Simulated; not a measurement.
In doubt: one-shot GW on d or f shells is unsure (in some of the runs), so the values of those runs are not to be relied on.

The crystal is AgSbO3 (Fd-3m).

```xyz
20
Lattice="0.0000 5.1221 5.1221 5.1221 0.0000 5.1221 5.1221 5.1221 0.0000" Properties=species:S:1:pos:R:3 pbc="T T T"
Ag    1.2805    1.2805    1.2805
Ag    1.2805    3.8416    3.8416
Ag    3.8416    3.8416    1.2805
Ag    3.8416    1.2805    3.8416
Sb    6.4026    6.4026    6.4026
Sb    6.4026    3.8416    3.8416
Sb    3.8416    3.8416    6.4026
Sb    3.8416    6.4026    3.8416
O     9.7217    7.6832    7.6832
O     5.1221    7.1607    5.1221
O     5.6446    7.6832    7.6832
O     5.1221    3.0836    5.1221
O     7.6832    9.7217    7.6832
O     5.1221    5.1221    7.1607
O     7.6832    5.6446    7.6832
O     5.1221    5.1221    3.0836
O     3.0836    5.1221    5.1221
O     7.6832    7.6832    9.7217
O     7.1607    5.1221    5.1221
O     7.6832    7.6832    5.6446
```

The cell and positions come from the Crystallography Open Database and are kept as given unless a step says otherwise. Spin-orbit coupling is left out unless a run names it. PAW set soft_2, made with PBE.

Gaps computed with an electronic-structure code without a self-energy: LDA 0.37 eV, HSE06 2.21 eV and PBE0 2.93 eV. The mean ε∞ by LDA perturbation theory is 4.88.

**Question.** What gap should G0W0 on LDA give (2×2×2 mesh, 904 empty bands, screening to 130 eV, default PAW files)?

About 1.96 eV: on its mesh the run moves the gap from 0.36 eV by +1.59 eV. Among the scalar-relativistic levels given, HSE06 is nearest (+0.25 eV). One-shot corrections scale roughly with one over ε∞, here 0.20. Bands and cutoff are finite, so the gap is not at the basis limit. The miss can reach some tenths of an eV and take either sign; the mesh is an error of its own. The 2×2×2 mesh is coarse for this cell (its supercell is 14 Å along the shortest edge). The RPA ε∞ on it, from the LDA start, is 5.12; such meshes misread the long-range screening, most where the gap is narrow. A d shell, filled or nearly so, lies near the gap. One-shot GW converges very slowly in bands there, not always from below, and on a semilocal start the gap tends to come out low; starts rich in exact exchange can overshoot instead. The many-body steps are scalar-relativistic: spin-orbit coupling is not in them.

Wall times in the study that this comes from, which may hold more runs than are used here (AgSbO3, 20 atoms, cutoff 420 eV), all on 1 × NVIDIA GB200 (shared by up to 2 runs) with 24 threads of Arm Neoverse V2, shared host:

| run | level | k-mesh | empty bands | screening cutoff | frequencies | wall time |
| --- | --- | --- | --- | --- | --- | --- |
| SCF and bands | LDA | 4×4×4 | – | – | – | 2.6 s |
| G0W0 | LDA | 2×2×2 | 904 | 130 eV | contour deformation | 5.3 s |
| SCF and bands | HSE06 | 4×4×4 | – | – | – | 22 s |
| dielectric response | LDA | 4×4×4 | – | – | – | 12 s |
| SCF and bands | PBE0 | 4×4×4 | – | – | – | 22 s |

[Paths, hosts, dates, memory and timing lines, banners, echoed tables and standing remarks are left out of the program output.]

[Logs are printed without paths, hosts, clocks, repeated set-up lines and the standing remarks that a program may print on its own settings, such as how far it seeks lower states.]

[Runs of the session that timed out or met a known fault of the program may be left out.]

[Cells called generated may have been cut or substituted from an entry of the Crystallography Open Database or the Materials Project.]

[Hosts, paths, dates, database ids (printed as entryN), source tags and the programs' standing remarks are cut or masked in the printed files.]
